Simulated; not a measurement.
# Trilayer SnO: surface electronic structure, part 3 of 5

Wanted: the bands by layer, the work function or ionisation potential, and valence spectra of trilayer SnO. Spin–orbit coupling is left out of the bands unless a step names it.

DFT, PBEsol, plane-wave PAW, default files, scalar-relativistic.

So far, gap on the k-mesh (eV): step 3 (relaxation) 1.59.

**4. Layer-resolved bands, DOS and potential (continued)**

Maxima picked by a test of local sharpness, so broad peaks and shoulders can be missing; peaks within 0.45 eV of a curve's cut are left out. Valence peaks, by row:

```
photon energy (eV)  binding energy (eV)  height (% of the maximum within 13 eV)  main shell  its share (%)
              21.2                7.275                                      36        O 2p          95.57
              21.2                4.275                                   77.46        O 2p          93.05
              21.2                2.825                                     100        O 2p          97.21
              21.2                1.125                                   45.84        O 2p          87.25
              40.8                20.57                                   311.9       Sn 4d           98.8
              40.8                17.32                                   26.13       Sn 4d          49.56
              40.8                7.275                                   37.04        O 2p          93.57
              40.8                4.275                                   75.88        O 2p          96.66
              40.8                2.825                                     100        O 2p          98.41
              40.8                1.075                                   44.76        O 2p          93.78
              1487                20.62                                    5242       Sn 4d          99.41
              1487                17.37                                   386.5       Sn 4d          56.75
              1487                7.375                                   93.36       Sn 5s          66.91
              1487                4.375                                   72.64       Sn 5p          38.71
              1487                2.975                                   58.14        O 2p          32.88
              1487               0.9249                                     100       Sn 5s          56.97
              8048                20.62                                   832.6       Sn 4d          98.75
              8048                17.37                                   89.12        O 2s          47.77
              8048                7.475                                   94.89       Sn 5s          90.85
              8048                4.425                                   40.34       Sn 5p          51.58
              8048                3.175                                   28.79       Sn 5s          47.65
              8048               0.8749                                     100       Sn 5s           77.8
```

The planar mean, electrostatic potential oscillates, so the rows of the table below give means over windows of 1.45 Å about each position, cut where the curve ends. Its maxima inside the range that stand out by 2 % of the span (Å: eV): 7.4: -0.934, 8.8: 1.09, 10.3: -0.987, 11.7: 2.94, 13.0: -0.926, 14.5: 1.13, 15.9: -0.926, 17.2: 2.94, 18.7: -0.987, 20.1: 1.09, 21.6: -0.934. Its minima: 7.0: -2.12, 8.1: -7.62, 9.7: -7.48, 10.7: -2.23, 12.6: -2.25, 13.8: -7.58, 15.2: -7.58, 16.4: -2.25, 18.3: -2.23, 19.3: -7.48, 20.9: -7.62, 22.0: -2.12.

From the valence-band maximum. The planar mean, electrostatic potential by z; means over each step:

z (Å), planar mean, electrostatic potential (eV) and a bar from the least value:
```
     0.72       4.96 ##############################
     2.17       4.96 ##############################
     3.62       4.96 ##############################
     5.07       4.83 ##############################
     6.52       1.13 #################
     7.97      -3.97 
     9.42      -3.54 #
    10.87      -0.39 ############
    12.32       0.12 ##############
    13.77      -3.77 #
    15.22      -3.80 #
    16.67       0.18 ##############
    18.12      -0.46 ############
    19.57      -3.52 ##
    21.02      -3.98 
    22.47       1.22 #################
    23.92       4.84 ##############################
    25.37       4.96 ##############################
    26.82       4.96 ##############################
    28.27       4.96 ##############################
```

The intensity has structure finer than the step of the table below, so its rows give means over 1 eV, whole bins alone (the curve runs from -23.0 to 1.40 eV). Peaks (eV: height): O K -7.3: 34.0, -4.3: 71.7, -2.8: 100.0; O K, E along x -7.2: 29.0, -2.8: 117; O K, E along y -7.2: 41.2, -4.3: 80.7, -2.8: 96.2; O K, E along z -7.5: 35.3, -4.3: 86.1, -2.8: 87.1, -1.2: 40.4.

Shapes are the site's partial DOS without matrix elements, which overweights lines from ligand s bands. Table of intensity by emission energy less the core level's binding energy, zero at the valence-band maximum; means over each step; values in % of the unpolarised maximum:

```
emission energy less the core level's binding energy (eV)    O K  O K, E along x  O K, E along y  O K, E along z
                                                      -22  0.244           0.247           0.236           0.250
                                                      -21   1.14            1.04            1.15            1.22
                                                      -20  0.751           0.626           0.806           0.821
                                                      -19  0.287           0.276           0.302           0.284
                                                      -18  0.353           0.379           0.388           0.292
                                                      -17  0.278           0.309           0.268           0.258
                                                      -16  0.156           0.153           0.158           0.158
                                                      -15  0.158           0.148           0.164           0.161
                                                      -14  0.186           0.171           0.195           0.191
                                                      -13  0.235           0.213           0.248           0.243
                                                      -12  0.316           0.281           0.335           0.331
                                                      -11  0.463           0.403           0.493           0.492
                                                      -10  0.793           0.666           0.844           0.871
                                                       -9   2.20            1.67            2.23            2.69
                                                       -8   17.8            12.7            18.5            22.3
                                                       -7   27.7            24.5            33.6            25.1
                                                       -6   13.3            12.2            15.1            12.5
                                                       -5   39.9            31.9            44.9            42.9
                                                       -4   60.6            51.2            64.3            66.4
                                                       -3   81.2            96.3            77.1            70.2
                                                       -2   36.8            52.9            27.9            29.6
                                                       -1   34.5            42.1            25.3            36.0
                                                        0   9.20            7.00            6.67            13.9
```

The spectra weight each projected shell by its atomic cross section (Dirac–Hartree–Slater) and angular factor, for unpolarised light with the analyser at 60° from the beam. Broadening, on top of any smearing of the DOS itself: a Gaussian of 0.45 eV and a Lorentzian of 0.2 eV plus 0.03 times the binding energy (full widths), Fermi edge at 77 K. Each atom is damped by exp[−depth/(λ cos θ)], θ = 45° from the normal, λ from the universal curve. Curves are cut 10 eV under the photon energy, above any shell that the free atom's threshold puts out of reach, or at the lower edge of the window: 11.2 eV at 21.2 eV, 23 eV at 40.8 eV, 23 eV at 1486.7 eV and 23 eV at 8047.8 eV. Dipole terms alone, which is rough above 3 keV; no background, satellites or final-state effects.

How the area divides among the shells (%):

```
shell  21.2 eV  40.8 eV  1486.7 eV  8047.8 eV
Sn 5s      0.1      0.4        2.6       17.6
Sn 5p      6.2      0.6        1.5        5.4
Sn 4d      0.0     56.6       90.9       70.9
 O 2s      0.0      3.6        4.3        5.9
 O 2p     93.7     38.7        0.7        0.2
```

Cross sections used, in Mb an electron:

```
shell  21.2 eV  40.8 eV  1486.7 eV  8047.8 eV
Sn 5s   0.0091    0.048     6.1e-4     2.4e-5
Sn 5p     0.64    0.081     3.7e-4     7.9e-6
Sn 4d        -      1.2     0.0037     1.7e-5
 O 2s        -     0.40     9.4e-4     7.3e-6
 O 2p      2.7      1.6     6.3e-5     9.4e-8
```

Regions along c: top from 19.1 to 25.5 Å, middle from 12.1 to 16.9 Å.

States with weight above 0.08 nearest the zero at X of the zone, within the window kept, -7.3 to 4.8 eV (levels that the program groups as degenerate share a row):

```
E (eV)  weight, total  weight, top  weight, middle
 -3.20           2.00         0.09            1.78
 -3.19           2.00         0.74            0.21
 -3.14           2.00         0.60            0.64
 -3.11           2.00         1.00            0.00
 -1.37           2.00         0.27            0.78
 -1.27           2.00         0.25            0.88
 -1.07           2.00         0.96            0.04
  1.97           2.00         0.90            0.12
  2.26           2.00         0.29            0.76
  2.43           2.00         0.23            1.01
```

States with weight above 0.08 nearest the zero at Γ of the zone, within the window kept, -7.3 to 4.8 eV (levels that the program groups as degenerate share a row):

```
E (eV)  weight, total  weight, top  weight, middle
 -2.68           1.00         0.05            0.89
 -2.63           1.00         0.45            0.00
 -2.63           1.00         0.41            0.10
 -2.23           1.00         0.15            0.66
 -2.19           1.00         0.43            0.03
 -2.08           1.00         0.31            0.29
 -1.29           1.00         0.24            0.31
 -0.59           1.00         0.32            0.10
  0.00           1.00         0.16            0.49
  3.08           1.00         0.38            0.10
```

States with weight above 0.08 nearest the zero at Y of the zone, within the window kept, -7.3 to 4.8 eV (levels that the program groups as degenerate share a row):

```
E (eV)  weight, total  weight, top  weight, middle
 -3.94           2.00         0.66            0.56
 -2.77           2.00         0.38            1.02
 -2.74           2.00         0.43            0.90
 -2.65           2.00         0.95            0.05
 -1.20           2.00         0.23            0.61
 -1.18           2.00         0.16            1.02
 -0.83           2.00         0.98            0.00
  2.03           2.00         0.88            0.12
  2.35           2.00         0.28            0.77
  2.56           2.00         0.23            1.01
```

States with weight above 0.08 nearest the zero at S of the zone, within the window kept, -7.3 to 4.8 eV (levels that the program groups as degenerate share a row):

```
E (eV)  weight, total  weight, top  weight, middle
 -4.00           2.00         0.38            0.98
 -3.86           2.00         0.78            0.07
 -3.77           2.00         0.47            0.86
 -1.23           2.00         0.26            0.89
 -0.85           2.00         0.58            0.12
 -0.53           2.00         0.47            0.70
  2.22           2.00         0.14            0.74
  2.30           2.00         0.15            0.79
  3.64           2.00         0.95            0.02
  3.67           2.00         0.98            0.01
```

The largest force component on a free atom is 0.082 eV/Å. The relaxation held a dispersion term that this run leaves out, so the two needn't agree; the term doesn't enter the levels.

Run time: 64 s on 4 threads of Arm Neoverse V1, shared host (SCF, states at listed k-points and DOS, PBEsol, SnO, 12 atoms, k-mesh 8×8×1, cutoff 420 eV).

(Continued in part 4 of 5.)

[Logs are printed without paths, hosts, clocks, repeated set-up lines and the standing remarks that a program may print on its own settings, such as how far it seeks lower states.]

[Hosts, paths, dates, database ids (printed as entryN), source tags and the programs' standing remarks are cut or masked in the printed files.]

[Maps of the electrostatic potential energy from the program leave out the sawtooth potential of an applied field or a dipole correction, so their vacuum need not be flat; work functions include it.]
